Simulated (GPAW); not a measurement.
# RbCl: plasmons and their dispersion

What would EELS show for RbCl at finite q? The cell comes from an older database entry, whose edges can differ from later determinations, mostly by under a per cent.

Program: GPAW 26.7.0. Level of theory: DFT, PBE, plane-wave PAW (GPAW data sets), scalar-relativistic, RPA, finite momentum transfer. Results are calculated unless marked as measured.

The database entry behind the starting cell differs from later determinations by our own check (about 0.5 % short), so it need not match the best structure at ambient conditions.

## 1. Set-up

The structure is cubic, space group Fm-3m (No. 225). Conventional cell: a = 6.548 Å, b = 6.548 Å, c = 6.548 Å, α = 90.00°, β = 90.00°, γ = 90.00°. Nearest to Rb lie 6 Cl at 3.27 Å. Nearest to Cl lie 6 Rb at 3.27 Å. Farther neighbours and most contacts between anions are not listed.

Coordinates:

```cif
data_structure
_symmetry_space_group_name_H-M 'Fm-3m'
_symmetry_Int_Tables_number 225
_cell_length_a 6.5480
_cell_length_b 6.5480
_cell_length_c 6.5480
_cell_angle_alpha 90.000
_cell_angle_beta 90.000
_cell_angle_gamma 90.000
_cell_volume 280.75
loop_
_atom_site_label
_atom_site_type_symbol
_atom_site_symmetry_multiplicity
_atom_site_Wyckoff_symbol
_atom_site_fract_x
_atom_site_fract_y
_atom_site_fract_z
_atom_site_occupancy
Rb1 Rb 4 a 0.00000 0.00000 0.00000 1
Cl1 Cl 4 b 0.50000 0.00000 0.00000 1
```

## 2. Bands for the response

The response needs many more empty bands than the density does.

This step: DFT, PBE, plane-wave PAW (GPAW data sets), scalar-relativistic, bands at fixed density (GPAW 26.7.0).

Input file nscf.py:

```python
from ase.dft.bandgap import bandgap
from gpaw import GPAW, FermiDirac

calc = GPAW('gs.gpw').fixed_density(kpts={'size': (9, 9, 9), 'gamma': True}, nbands=66, convergence={'bands': 60},
                                    occupations=FermiDirac(0.001), txt='nscf.txt')
print('gap (eV)', bandgap(calc, output=None)[0])
print('direct gap (eV)', bandgap(calc, direct=True, output=None)[0])
print('top band over the Fermi level (eV)', min(calc.get_eigenvalues(kpt=k)[59] for k in range(len(calc.get_ibz_k_points()))) - calc.get_fermi_level())
calc.write('full.gpw', mode='all')
```

On the command line:

```sh
$ OMP_NUM_THREADS=1 python nscf.py
```

Numbers of over 12 decimals in the logs are rounded to 6 here.

What it wrote:

```text
Diagonalizing LCAO Hamiltonian
Converting LCAO to pw mode
convergence criteria:
- Maximum integral of absolute [eigenst]ate change: 4e-08 eV^2 / valence electron
maximum number of iterations: 150

SCF iterations
|iter     |      energy | eigst |  dens |
|iter:   1||             | +4.05 |       |
|iter:   2||             | +2.80 |       |
|iter:   3||             | +1.60 |       |
[...]
|iter:  15||             | -6.98 |       |
|iter:  16||             | -7.31 |       |
|iter:  17||             | -7.60c|       |
SCF steps: 17
  __  _  _
 | _ |_)|_||  |
 |__||  | ||/\| - 26.7.0

Versions:
  Python: 3.12.14
  ASE:    3.29.0
  Numpy:  2.5.5
  Scipy:  1.18.1
  Libxc:  7.0.0

Input parameters:
  mode=PW(ecut=500.0),
  convergence={'bands': 60},
  gpts=array([24, 24, 24]),
  kpts=MonkhorstPack(size=(9, 9, 9), gamma=True),
  maxiter=150,
  nbands=66,
  occupations=Occupations(name='fermi-dirac', width=0.001, fixmagmom=False),
  parallel={},
  xc=XC(name='PBE')

--- standard output ---
gap (eV) 5.050317
direct gap (eV) 5.050317
top band over the Fermi level (eV) 37.926068
```

It took 1.9 min on 1 thread of Arm Neoverse V1, shared host; peak memory 0.22 GiB.

Read-outs, printed or worked out from the files:

```
gap on the k-mesh      : 5.050 eV
direct gap on the mesh : 5.050 eV
```

## 3. Loss at finite momentum

The inverse dielectric function at finite momentum is what electrons and inelastic X-rays measure.

This step: DFT, PBE, plane-wave PAW (GPAW data sets), scalar-relativistic, RPA, finite momentum transfer (GPAW 26.7.0).

Input file eels.py:

```python
import numpy as np
from gpaw.response.df import DielectricFunction

df = DielectricFunction('full.gpw', frequencies={'type': 'nonlinear', 'domega0': 0.03, 'omega2': 8},
                        ecut=50,
                        eta=0.15,
                        nbands=60,
                        txt='df.txt')
for i, q_c in enumerate([[0.1111111111, 0.0000000000, 0.0000000000], [0.2222222222, 0.0000000000, 0.0000000000], [0.3333333333, 0.0000000000, 0.0000000000], [0.4444444444, 0.0000000000, 0.0000000000]]):
    df.get_eels_spectrum(xc='RPA', q_c=np.array(q_c), filename=f'eels_{i}.csv')
```

On the command line:

```sh
$ OMP_NUM_THREADS=1 python eels.py
```

What it wrote:

```text
Using integrator: PointIntegrator
NonLinearFrequencyDescriptor(from 0.000 to 70.925 eV, 507 points)
Nonperiodic BCs:  [False False False]
Using integrator: PointIntegrator
NonLinearFrequencyDescriptor(from 0.000 to 70.925 eV, 507 points)
Nonperiodic BCs:  [False False False]

Calculating chi0 body with:
    Ground state adapter containing:
    Number of spins: 1
    Number of kpoints: 729
    Number of irreducible kpoints: 35
    Number of completely occupied states: 8
    Number of partially occupied states: 8

    Linear response parametrization:
    q_c: [0.1111111111, 0.0, 0.0]
    Number of frequency points: 507
    Planewave cutoff: 50.0
    Number of bands: 60
    Number of planewaves: 59
    Broadening (eta): 0.15

Integrating chi0 body.

Symmetries of q_c:
    Direct symmetries (Uq -> q): 6
    Indirect symmetries (TUq -> q): 0
In total 6 allowed symmetries.

165 groups of equivalent kpoints. 77.366255% reduction.

Integral kind: spectral function
```

Run time: 90 s. Hardware: 1 thread; peak memory 0.29 GiB.

Numbers from this step:

- centre of weight of the strongest loss peak in the window: 24.51 eV

The loss function −Im 1/ε(q,E) has structure finer than the step of the table below, so its rows give means over 1 eV, whole bins alone (the curve runs from 0 to 36 eV). Peaks (eV: height): q = 0.18 Å⁻¹ 21.1: 0.844, 22.6: 0.988, 25.4: 1.41, 29.5: 0.770; q = 0.37 Å⁻¹ 21.1: 0.834, 22.6: 0.947, 25.4: 1.36, 29.7: 0.779; q = 0.55 Å⁻¹ 19.0: 0.657, 22.6: 0.896, 25.4: 1.25, 29.7: 0.773; q = 0.74 Å⁻¹ 18.6: 0.634, 22.2: 0.839, 25.4: 1.11, 29.7: 0.752.

The momentum lies along (-0.58, 0.58, 0.58). The loss function −Im 1/ε(q,E) by energy loss; means over each step:

```
energy loss (eV)  q = 0.18 Å⁻¹  q = 0.37 Å⁻¹  q = 0.55 Å⁻¹  q = 0.74 Å⁻¹
               1        7.5e-4        7.1e-4        6.5e-4        5.8e-4
               2       0.00162       0.00151       0.00138       0.00122
               3       0.00277       0.00257       0.00230       0.00201
               4       0.00484       0.00432       0.00375       0.00318
               5        0.0192        0.0127       0.00783       0.00569
               6        0.0621        0.0532        0.0397        0.0247
               7         0.117         0.106        0.0898        0.0709
               8         0.234         0.225         0.215         0.194
               9         0.233         0.222         0.202         0.178
              10         0.223         0.209         0.192         0.173
              11         0.419         0.402         0.362         0.312
              12         0.690         0.635         0.554         0.461
              13         0.453         0.441         0.422         0.383
              14         0.357         0.350         0.339         0.316
              15         0.237         0.246         0.260         0.262
              16         0.319         0.334         0.356         0.371
              17         0.402         0.423         0.449         0.459
              18         0.585         0.592         0.602         0.603
              19         0.643         0.637         0.632         0.611
              20         0.536         0.528         0.518         0.501
              21         0.719         0.703         0.679         0.644
              22         0.777         0.775         0.775         0.758
              23         0.828         0.804         0.775         0.738
              24         0.845         0.822         0.790         0.761
              25          1.08          1.05         0.966         0.891
              26         0.867         0.841         0.795         0.744
              27         0.693         0.681         0.664         0.661
              28         0.626         0.633         0.623         0.618
              29         0.642         0.640         0.624         0.609
              30         0.675         0.677         0.664         0.645
              31         0.562         0.562         0.552         0.541
              32         0.561         0.571         0.567         0.564
              33         0.416         0.426         0.429         0.436
              34         0.489         0.495         0.491         0.489
              35         0.375         0.373         0.372         0.369
```

## 4. What came out

| Property | Result |
| --- | --- |
| centre of weight of the strongest loss peak in the window (loss at finite momentum, q = 0.18 per Å) | 24.5 eV |

In words: At q = 0.18 Å⁻¹ the loss function has distinct maxima near 11.6 eV, 21.1 eV, 22.5 eV and 25.4 eV. Loss at finite momentum: the centre of weight of the main loss peak, taken over the points above half height, moves from 24.5 eV at q = 0.18 Å⁻¹ to 24.8 eV at 0.74 Å⁻¹. Heights and fine structure depend on the k-mesh and the broadening typed. The window ends at 36 eV, and stronger loss can lie above it. Excitons are missing, and the PBE gap sets the onset of loss too low as a rule.

[Machine, clock and banner lines and Python warnings are left out of the logs.]

[Logs are printed without paths, hosts, clocks, repeated set-up lines and the standing remarks that a program may print on its own settings, such as how far it seeks lower states.]

[Hosts, paths, dates, database ids (printed as entryN), source tags and the programs' standing remarks are cut or masked in the printed files.]
